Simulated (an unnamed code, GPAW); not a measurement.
# Polarisability and absorbance of two-dimensional MoS2

Wanted: the polarisability per area and the absorbance of a MoS2 sheet. The cell is first relaxed with the unnamed code.

Calculated with GPAW 26.7.0; DFT, PBE, plane-wave PAW (GPAW data sets), scalar-relativistic, RPA, optical limit.

Report form: the programs' logs are mostly left out.

### Step 1. The structure

The cell holds 3 atoms: 1 Mo and 2 S. Its edges and angles: a = 3.169 Å, b = 3.169 Å, c = 30.061 Å, α = 90.0°, β = 90.0°, γ = 120.0°. It derives from MoS2. One layer cut from layered MoS2. Vacuum lies along c. The height across the vacuum is the one that the program set for its solve, not the one typed.

### Step 2. Relaxation

The structure was built or cut out here, so it is relaxed before any spectrum is computed.

This step: DFT, PBE, plane-wave PAW, default files, scalar-relativistic, relaxation (unnamed code).

Input file input.yaml:

```yaml
crystal:
  lattice:
    - [3.1689999973, 0.0, 0.0]
    - [-1.5844999987, 2.7444345023, 0.0]
    - [0.0, 0.0, 19.130296]
  atoms:
    - { symbol: Mo, position: [0.0, 0.0, 0.5] }
    - { symbol: S, position: [0.6666666667, 0.3333333333, 0.41818485] }
    - { symbol: S, position: [0.6666666667, 0.3333333333, 0.58181515] }
  periodic: [true, true, false]
kpoints:
  mp_grid: { grid: [8, 8, 1] }
scf:
  occupations: { method: fermi_dirac, width: 0.05 }
hamiltonian:
  xc: pbe
output:
  forces: true
  stress: true
relax:
  f_tol: 0.02
  max_steps: 50
  cell: {}
```

Started as:

```
> dft run input.yaml --threads 1 --pin off --max-ram 4096MiB --backend cpu --events-out ev --progress --plain --runs-dir out
```

Wall time 19 s (1 thread of Arm Neoverse V1, shared host); peak memory 0.4 GiB.

With the open boundary the program solves in a cell lengthened to 30.1 Å along the normal; volumes below are of that cell.

The steps of the relaxation:

| step | energy less that of the first step (eV) | largest force component (eV/Å) | volume (Å³) |
| --- | --- | --- | --- |
| 1 | 0.0000 | 0.0521 | 261.44 |
| 2 | -0.0020 | 0.0493 | 264.80 |
| 3 | -0.0023 | 0.0263 | 264.04 |
| 4 | -0.0023 | 0.0002 | 264.03 |
| 5* | -0.0023 | 0.0002 | 264.03 |

Relaxation steps marked * repeat the geometry before them on a plane-wave basis chosen anew for their cell, so energy and pressure can jump there.

Forces are held to the 12 operations that the run works with; a distortion that breaks them can't arise in this run.

| cell as run | before | after | change |
| --- | --- | --- | --- |
| a (Å) | 3.169 | 3.185 | +0.5 % |
| b (Å) | 3.169 | 3.185 | +0.5 % |

Final coordinates:

```xyz
3
Lattice="3.1847 0.0000 0.0000 -1.5923 2.7580 0.0000 0.0000 0.0000 30.0606" Properties=species:S:1:pos:R:3
Mo    0.0000    0.0000    9.5651
S     1.5923    0.9193    8.0024
S     1.5923    0.9193   11.1279
```

The relaxation ends with a largest force component of 1.8e-4 eV/Å.

### Step 3. Ground state

The self-consistent density comes first; it also tells whether there is a gap, which decides the occupations and the need for a Drude term.

This step: DFT, PBE, plane-wave PAW (GPAW data sets), scalar-relativistic, ground state (GPAW 26.7.0).

The cell differs from the one that the last finished run ended in (c 30.061 → 19.130 Å).

Input file gs.py:

```python
from ase import Atoms
from ase.dft.bandgap import bandgap
from gpaw import GPAW, PW, FermiDirac

atoms = Atoms(['Mo', 'S', 'S'],
              cell=[[3.184683325612, 0.000000000000, 0.000000000000],
                    [-1.592341662806, 2.758016662989, 0.000000000000],
                    [0.000000000000, 0.000000000000, 19.130296000000]],
              scaled_positions=[[1.000000000000, 0.000000000000, 0.500000000000],
                                [0.666666666667, 0.333333333333, 0.418312306300],
                                [0.666666666667, 0.333333333333, 0.581687693700]],
              pbc=[True, True, False])
atoms.calc = GPAW(mode=PW(500), xc='PBE', kpts={'size': (8, 8, 1), 'gamma': True},
                  occupations=FermiDirac(0.05), maxiter=150, txt='gs.txt')
print('energy (eV)', atoms.get_potential_energy())
print('Fermi level (eV)', atoms.calc.get_fermi_level())
print('valence electrons', atoms.calc.get_number_of_electrons())
print('gap (eV)', bandgap(atoms.calc, output=None)[0])
print('direct gap (eV)', bandgap(atoms.calc, direct=True, output=None)[0])
atoms.calc.write('gs.gpw')
```

Started as:

```
> OMP_NUM_THREADS=1 python gs.py
```

This step gave:

```
energy                 : -22.11 eV
Fermi energy           : -0.7802 eV
gap on the k-mesh      : 1.815 eV
direct gap on the mesh : 1.962 eV
electrons              : 26
```

There is a gap, 1.82 eV on this mesh (points off the mesh can give less), so no carriers' term is needed.

### Step 4. Bands for the response

At the fixed density, many empty bands are solved on the mesh of the response, since the spectrum sums over them.

This step: DFT, PBE, plane-wave PAW (GPAW data sets), scalar-relativistic, bands at fixed density (GPAW 26.7.0).

Input file nscf.py:

```python
from ase.dft.bandgap import bandgap
from gpaw import GPAW, FermiDirac

calc = GPAW('gs.gpw').fixed_density(kpts={'size': (20, 20, 1), 'gamma': True}, nbands=51, convergence={'bands': 45},
                                    occupations=FermiDirac(0.001), txt='nscf.txt')
print('gap (eV)', bandgap(calc, output=None)[0])
print('direct gap (eV)', bandgap(calc, direct=True, output=None)[0])
print('top band over the Fermi level (eV)', min(calc.get_eigenvalues(kpt=k)[44] for k in range(len(calc.get_ibz_k_points()))) - calc.get_fermi_level())
calc.write('full.gpw', mode='all')
```

Started as:

```
> OMP_NUM_THREADS=1 python nscf.py
```

This step gave:

```
gap on the k-mesh      : 1.673 eV
direct gap on the mesh : 1.719 eV
```

### Step 5. Dielectric function, RPA

Transitions between filled and empty bands, summed over the zone, give the optical response, so mesh, band count and broadening shape it.

The induced potential is part of this response.

This step: DFT, PBE, plane-wave PAW (GPAW data sets), scalar-relativistic, RPA, optical limit (GPAW 26.7.0).

Input file df.py:

```python
from gpaw.response.df import DielectricFunction

df = DielectricFunction('full.gpw', frequencies={'type': 'nonlinear', 'domega0': 0.03, 'omega2': 8},
                        ecut=60,
                        eta=0.2,
                        nbands=45,
                        truncation='2D',
                        txt='df.txt')
for direction in ['x', 'z']:
    df.get_polarizability(xc='RPA', direction=direction, filename=f'df_{direction}.csv')
```

Started as:

```
> OMP_NUM_THREADS=1 python df.py
```

Numbers from this step:

```
static polarisability along x : 6.088 Å
strongest absorbance peak     : 2.960 eV
peak absorbance               : 17.52 %
```

Some rows of df_x.csv (energy; Re and Im without local fields; Re and Im with them):

```text
0.000000, 6.547657, 0.000000, 6.087963, 0.000000
0.460735, 6.683566, 0.125414, 6.207865, 0.110234
0.943989, 7.184871, 0.329678, 6.646437, 0.285390
1.451455, 8.449258, 1.023595, 7.732295, 0.850176
1.984998, 9.044999, 3.440416, 8.381037, 2.805324
2.546682, 10.183267, 8.607395, 10.164088, 6.508866
3.138794, 1.506748, 7.817614, 1.864697, 9.526789
3.763875, 1.316521, 6.903355, 0.824418, 7.006394
4.424758, -0.370106, 6.207006, -0.878613, 6.028161
5.124608, -1.005316, 5.067613, -1.217238, 4.480279
5.866977, -1.136010, 4.065379, -0.910982, 3.589183
6.655862, -1.700750, 2.510542, -1.692784, 2.496840
7.495775, -1.242911, 1.850561, -1.239275, 1.809912
8.391833, -0.408374, 1.034017, -0.611406, 1.027353
9.349861, 0.136095, 1.609213, -0.185247, 1.402760
10.376517, 0.026072, 2.556085, -0.148277, 1.932095
11.479449, -1.102320, 1.955176, -0.943220, 1.607578
12.667487, -1.224399, 1.446739, -0.948340, 1.160504
13.950874, -1.214305, 1.097153, -0.921695, 0.901919
```

Values under the direct gap are tails of Lorentzian lines. Table of absorbance of the free sheet, E ∥ x by photon energy; read off at these points:

photon energy (eV), absorbance of the free sheet, E ∥ x (%) and a bar:
```
     0.00        0.0 
     0.50        0.0 
     1.00        0.2 
     1.50        0.9 ##
     2.00        3.5 ######
     2.50        8.4 ###############
     3.00       17.4 ##############################
     3.50       14.4 #########################
     4.00       13.6 #######################
     4.29       15.1 ##########################
     4.50       13.7 ########################
     5.00       12.5 ######################
     5.50       10.9 ###################
     6.00       12.0 #####################
     6.23       12.6 ######################
     6.50       10.5 ##################
     7.00        8.5 ###############
     7.50        7.9 ##############
     8.00        5.8 ##########
     8.50        5.3 #########
     9.00        7.2 ############
     9.50        7.9 ##############
    10.00        8.6 ###############
    10.50       11.5 ####################
    10.81       12.3 #####################
    11.00       11.9 #####################
    11.50       10.4 ##################
    12.00       10.2 ##################
    12.50        8.7 ###############
    13.00        8.1 ##############
    13.50        8.0 ##############
    14.00        7.3 #############
    14.50        6.7 ############
```

The Im polarisability per area has structure finer than the step of the table below, so its rows give means over 0.5 eV, whole bins alone (the curve runs from 0 to 15.0 eV). Peaks (eV: height): E ∥ x 2.94: 11.5; E ∥ z 8.89: 0.103.

Values under the direct gap are tails of Lorentzian lines. The Im polarisability per area by photon energy; means over each step:

| photon energy (eV) | E ∥ x (Å) | E ∥ z (Å) |
| --- | --- | --- |
| 0.5 | 0.124 | 2.9e-4 |
| 1.0 | 0.329 | 6.1e-4 |
| 1.5 | 1.10 | 9.9e-4 |
| 2.0 | 2.76 | 0.00156 |
| 2.5 | 6.18 | 0.00314 |
| 3.0 | 10.4 | 0.00681 |
| 3.5 | 7.56 | 0.0109 |
| 4.0 | 6.50 | 0.0134 |
| 4.5 | 5.75 | 0.0207 |
| 5.0 | 4.57 | 0.0198 |
| 5.5 | 3.61 | 0.0232 |
| 6.0 | 3.62 | 0.0321 |
| 6.5 | 2.92 | 0.0365 |
| 7.0 | 2.10 | 0.0515 |
| 7.5 | 1.78 | 0.0539 |
| 8.0 | 1.25 | 0.0675 |
| 8.5 | 1.07 | 0.0837 |
| 9.0 | 1.32 | 0.0971 |
| 9.5 | 1.41 | 0.0790 |
| 10.0 | 1.56 | 0.0783 |
| 10.5 | 1.97 | 0.0833 |
| 11.0 | 1.92 | 0.0864 |
| 11.5 | 1.56 | 0.107 |
| 12.0 | 1.44 | 0.107 |
| 12.5 | 1.21 | 0.117 |
| 13.0 | 1.07 | 0.125 |
| 13.5 | 1.00 | 0.123 |
| 14.0 | 0.890 | 0.135 |
| 14.5 | 0.771 | 0.150 |

Table of Re polarisability per area by photon energy:

| photon energy (eV) | E ∥ x (Å) | E ∥ z (Å) |
| --- | --- | --- |
| 0.0 | 6.09 | 0.372 |
| 0.5 | 6.23 | 0.372 |
| 1.0 | 6.73 | 0.373 |
| 1.5 | 7.88 | 0.375 |
| 2.0 | 8.38 | 0.378 |
| 2.5 | 10.1 | 0.383 |
| 3.0 | 3.63 | 0.387 |
| 3.5 | 1.17 | 0.390 |
| 4.0 | 0.274 | 0.395 |
| 4.5 | -0.970 | 0.397 |
| 5.0 | -1.00 | 0.399 |
| 5.5 | -0.931 | 0.411 |
| 6.0 | -0.982 | 0.411 |
| 6.5 | -1.85 | 0.426 |
| 7.0 | -1.54 | 0.422 |
| 7.5 | -1.24 | 0.429 |
| 8.0 | -1.08 | 0.435 |
| 8.5 | -0.476 | 0.436 |
| 9.0 | -0.204 | 0.414 |
| 9.5 | -0.196 | 0.415 |
| 10.0 | 0.0183 | 0.431 |
| 10.5 | -0.232 | 0.430 |
| 11.0 | -0.754 | 0.457 |
| 11.5 | -0.949 | 0.452 |
| 12.0 | -0.865 | 0.458 |
| 12.5 | -0.948 | 0.470 |
| 13.0 | -0.896 | 0.474 |
| 13.5 | -0.889 | 0.480 |
| 14.0 | -0.920 | 0.502 |
| 14.5 | -0.900 | 0.516 |

### Step 6. What came out

```yaml
static_polarisability_along_x: 6.09 Å
strongest_absorbance_peak: 2.96 eV
peak_absorbance: 17.5 %
```

**Reading.** At this level (PBE, RPA) the MoS2 sheet has a static in-plane polarisability of 6.09 Å and absorbs 4.8 % of green light at normal incidence. In the base run the highest peak of the absorbance is 17.5 % of normally incident light, at 2.96 eV (E ∥ x, up to 15 eV). On the mesh the gap is 1.67 eV and the least direct gap 1.72 eV. Excitons and phonon-assisted transitions are missing; PBE gaps are as a rule too small, which pulls the onset down and the polarisability up. The sum runs over mesh points, so small or evenly spaced maxima can still be ripples of the mesh. GPAW gives the polarisability directly, with the Coulomb interaction cut off across the sheet. The mesh misses the corner K of the hexagonal zone, so gaps read from it can be too wide where band edges lie there. In this version of GPAW the matrix elements of the optical limit are incomplete, which can lower ε − 1 by up to a tenth where first-row anions or d states rule, and shift it by more in d metals. Besides steps told in other documents, this task had 1 run with a known fault of program or setting; those not told in a step above aren't shown.

[Machine, clock and banner lines and Python warnings are left out of the logs.]

[Logs are printed without paths, hosts, clocks, repeated set-up lines and the standing remarks that a program may print on its own settings, such as how far it seeks lower states.]

[Hosts, paths, dates, database ids (printed as entryN), source tags and the programs' standing remarks are cut or masked in the printed files.]
